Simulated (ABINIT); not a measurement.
# AlP (F-43m): a self-consistent loop beyond G0W0, cycle by cycle, part 3 of 3

How far does self-consistency move the gap of AlP (F-43m)?

ABINIT 10.8.3; PBE and many-body steps on it, plane waves. Known limits of the many-body steps: not at the basis limit; coarse k mesh.

So far. Step 8 (evGW0, cycle 4): Against the cycle before, the gap moves by −0.002 eV. Step 11 (evGW, cycle 1): Against G0W0 in ABINIT (4×4×4 mesh, 307 bands, screening to 359.2 eV, Godby-Needs plasmon pole), the gap moves by +0.302 eV.

### 13. Screening, 4×4×4 mesh, 307 bands, screening to 359.2 eV

This step: RPA screening on PBE from quasiparticle energies, plane waves, norm-conserving pseudopotentials.

File run.abi:

```
acell 3*1.0 Angstrom
rprim 
  -0.000000000000 2.736483713000 2.736483713000
  2.736483713000 -0.000000000000 2.736483713000
  2.736483713000 2.736483713000 -0.000000000000
ntypat 2
znucl 13 15
natom 2
typat 1 2
xred 
  0.000000000000 0.000000000000 0.000000000000
  0.750000000000 0.750000000000 0.750000000000
pp_dirpath "pseudos"
pseudos "Al.upf, P.upf"
ecut 18
ngkpt 4 4 4
nshiftk 1
shiftk 0 0 0
kptopt 1
chksymbreak 0
istwfk *1
occopt 1
irdwfk 1
optdriver 3
nband 307
ecuteps 13.2
inclvkb 2
awtr 1
symchi 1
irdqps 1
gwcalctyp 10
nqptdm 7
qptdm 
  0.2500000000 0.0000000000 0.0000000000
  0.5000000000 0.0000000000 0.0000000000
  0.2500000000 0.2500000000 0.0000000000
  0.5000000000 0.2500000000 0.0000000000
  -0.2500000000 0.2500000000 0.0000000000
  0.5000000000 0.5000000000 0.0000000000
  -0.2500000000 0.5000000000 0.2500000000
indata_prefix "in"
outdata_prefix "out"
tmpdata_prefix "tmp"
```

File mrgscr.stdin:

```
2
merged
q0_SCR
out_SCR
1
```

Run with:

```sh
$ OMP_NUM_THREADS=1 mpirun -n 8 abinit run.abi > log; mrgscr < mrgscr.stdin
```

The program printed:

```text
.Version 10.8.3 of ABINIT. v10.8.2 released Aug 2026.

 Symmetries : space group F-4 3 m (#216); Bravais cF (face-center cubic)
[... echo of the input left out ...]
== DATASET  1 ==================================================================
-   mpi_nproc: 8, omp_nthreads: 1 (-1 if OMP is not activated)

--- !DatasetInfo
iteration_state: {dtset: 1, }
dimensions: {natom: 2, nkpt: 8, mband: 307, nsppol: 1, nspinor: 1, nspden: 1, mpw: 1036, }
cutoff_energies: {ecut:  18.0, pawecutdg:  -1.0, }
[...]
q-point number  1        q = ( 0.250000, 0.000000, 0.000000) [r.l.u.]
--------------------------------------------------------------------------------
[... chi0 elements left out ...]
  Average fulfillment of the sum rule on Im[epsilon] for q-point    2 :    106.57  [%]

--------------------------------------------------------------------------------
  q-point number  2        q = ( 0.500000, 0.000000, 0.000000) [r.l.u.]
--------------------------------------------------------------------------------
[... chi0 elements left out ...]
  Average fulfillment of the sum rule on Im[epsilon] for q-point    3 :    101.84  [%]

 [... 5 further q-points ...]
```

Wall time 72 s (8 MPI ranks of Arm Neoverse N1, shared host); peak memory 1.4 GiB; 9.5 min of CPU time.

This step gave:

```
plasma frequency                    : 16.41 eV
plane waves in the screening matrix : 609
```

This screening reads the quasiparticle levels of the cycle before.

### 14. evGW, cycle 2

This step: evGW on PBE, plane waves, norm-conserving pseudopotentials.

run.abi: that of step 13 with these lines changed.

```diff
@@ -23,12 +23,10 @@
 irdwfk 1
-optdriver 3
+optdriver 4
 nband 307
-ecuteps 13.2
-inclvkb 2
-awtr 1
-symchi 1
-irdqps 1
 gwcalctyp 10
-nqptdm 7
-qptdm 
+ecutsigx 18
+symsigma 1
+nkptgw 8
+kptgw 
+  0.0000000000 0.0000000000 0.0000000000
   0.2500000000 0.0000000000 0.0000000000
@@ -40,2 +38,15 @@
   -0.2500000000 0.5000000000 0.2500000000
+bdgw 
+  1 8
+  1 8
+  1 8
+  1 8
+  1 8
+  1 8
+  1 8
+  1 8
+ecuteps 13.2
+irdscr 1
+ppmodel 1
+irdqps 1
 indata_prefix "in"
```

Run with:

```sh
$ OMP_NUM_THREADS=1 mpirun -n 8 abinit run.abi > log
```

The program printed:

```text
.Version 10.8.3 of ABINIT. v10.8.2 released Aug 2026.

 Symmetries : space group F-4 3 m (#216); Bravais cF (face-center cubic)
[... echo of the input left out ...]
== DATASET  1 ==================================================================
-   mpi_nproc: 8, omp_nthreads: 1 (-1 if OMP is not activated)

--- !DatasetInfo
iteration_state: {dtset: 1, }
dimensions: {natom: 2, nkpt: 8, mband: 307, nsppol: 1, nspinor: 1, nspden: 1, mpw: 1036, }
cutoff_energies: {ecut:  18.0, pawecutdg:  -1.0, }
[...]
.  kptgw no:  3; Maximum DeltaE = (  -0.224  -0.011) for band index:  1
[...]
.  kptgw no:  7; Maximum DeltaE = (  -0.022   0.002) for band index:  1
.  kptgw no:  8; Maximum DeltaE = (   0.036   0.012) for band index:  1

== END DATASET(S) ==============================================================
================================================================================

 -outvars: echo values of variables after computation  --------
           etotal      0.0000000000E+00
            nband         307
             nkpt           8
          spgroup         216
 [... the other variables as echoed above ...]

 Calculation completed.
```

Run time: 24 min. Hardware: 8 MPI ranks; peak memory 2.9 GiB.

Numbers from this step:

| Item | Value |
| --- | --- |
| quasiparticle gap on the mesh | 2.729 eV |
| gap of the density functional on the mesh | 1.587 eV |
| k of the valence top | 0, 0, 0 |
| k of the conduction bottom | 0.5, 0.5, 0 |
| least direct quasiparticle gap on the computed points | 4.481 eV |

Against the cycle before, the gap moves by +0.018 eV.

### 15. Side by side

Times are wall times on 8 MPI ranks of Arm Neoverse N1, shared host, good to a factor of about two. A run's time includes the screening step that it read.

```tsv
run	mesh	bands	screening cutoff (eV)	DFT gap (eV)	gap on the mesh (eV)	direct (eV)	ε∞ used	time
G0W0	4×4×4	307	359.2	1.587	2.409	4.130	10.73	4.7 min
evGW0, cycle 1	4×4×4	307	359.2	1.587	2.662	4.407	10.73	27 min
evGW0, cycle 2	4×4×4	307	359.2	1.587	2.536	4.266	10.73	27 min
evGW0, cycle 3	4×4×4	307	359.2	1.587	2.552	4.284	10.73	25 min
evGW0, cycle 4	4×4×4	307	359.2	1.587	2.550	4.282	10.73	25 min
evGW, cycle 1	4×4×4	307	359.2	1.587	2.711	4.465	8.89	26 min
evGW, cycle 2	4×4×4	307	359.2	1.587	2.729	4.481	8.64	26 min
```

### 16. Summary of results

```
G0W0           : 2.409 eV
evGW0, cycle 1 : 2.662 eV
evGW0, cycle 2 : 2.536 eV
evGW0, cycle 3 : 2.552 eV
evGW0, cycle 4 : 2.550 eV
evGW, cycle 1  : 2.711 eV
evGW, cycle 2  : 2.729 eV
known limits   : not at the basis limit; coarse k mesh
```

Only the bands that the input lists are updated; the others, empty or deep, keep the functional's energies or take a rigid shift. The evGW loop starts from the last levels of evGW0, so its cycles and time come on top of those. evGW0 ends at 2.55 eV, +0.14 eV from G0W0, after 4 cycles that took 1.7 h beside the first screening; the last moved the gap by 0.002 eV. evGW ends at 2.73 eV, +0.32 eV from G0W0, after 2 cycles that took 51 min beside the first screening; the last moved the gap by 0.018 eV. The first cycle of evGW0 takes the full correction, without the factor Z, so it overshoots the one-shot value. Bands and cutoff are finite, so the gap is not at the basis limit. The miss can reach some tenths of an eV and take either sign; the mesh is an error of its own. The 4×4×4 mesh is coarse for this cell, which bears on the long-range parts of exchange and screening. In the updated screening the q = 0 part is built from Kohn-Sham bands under a rigid shift, the other q from the quasiparticle levels.

[Paths, hosts, dates, memory and timing lines, banners, echoed tables and standing remarks are left out of the program output.]

[Logs are printed without paths, hosts, clocks, repeated set-up lines and the standing remarks that a program may print on its own settings, such as how far it seeks lower states.]

[Runs of the session that timed out or met a known fault of the program may be left out.]

[Hosts, paths, dates, database ids (printed as entryN), source tags and the programs' standing remarks are cut or masked in the printed files.]

[G0W0 gaps are taken among the corrected bands and points alone; a level outside them can change the order at an edge.]

[Where the unnamed code stands beside ABINIT at settings called matched, ABINIT's density can come from a denser mesh and the files from another edition; pairs whose starting gaps differed by over 0.03 eV were left out, so agreement reads better than it is.]
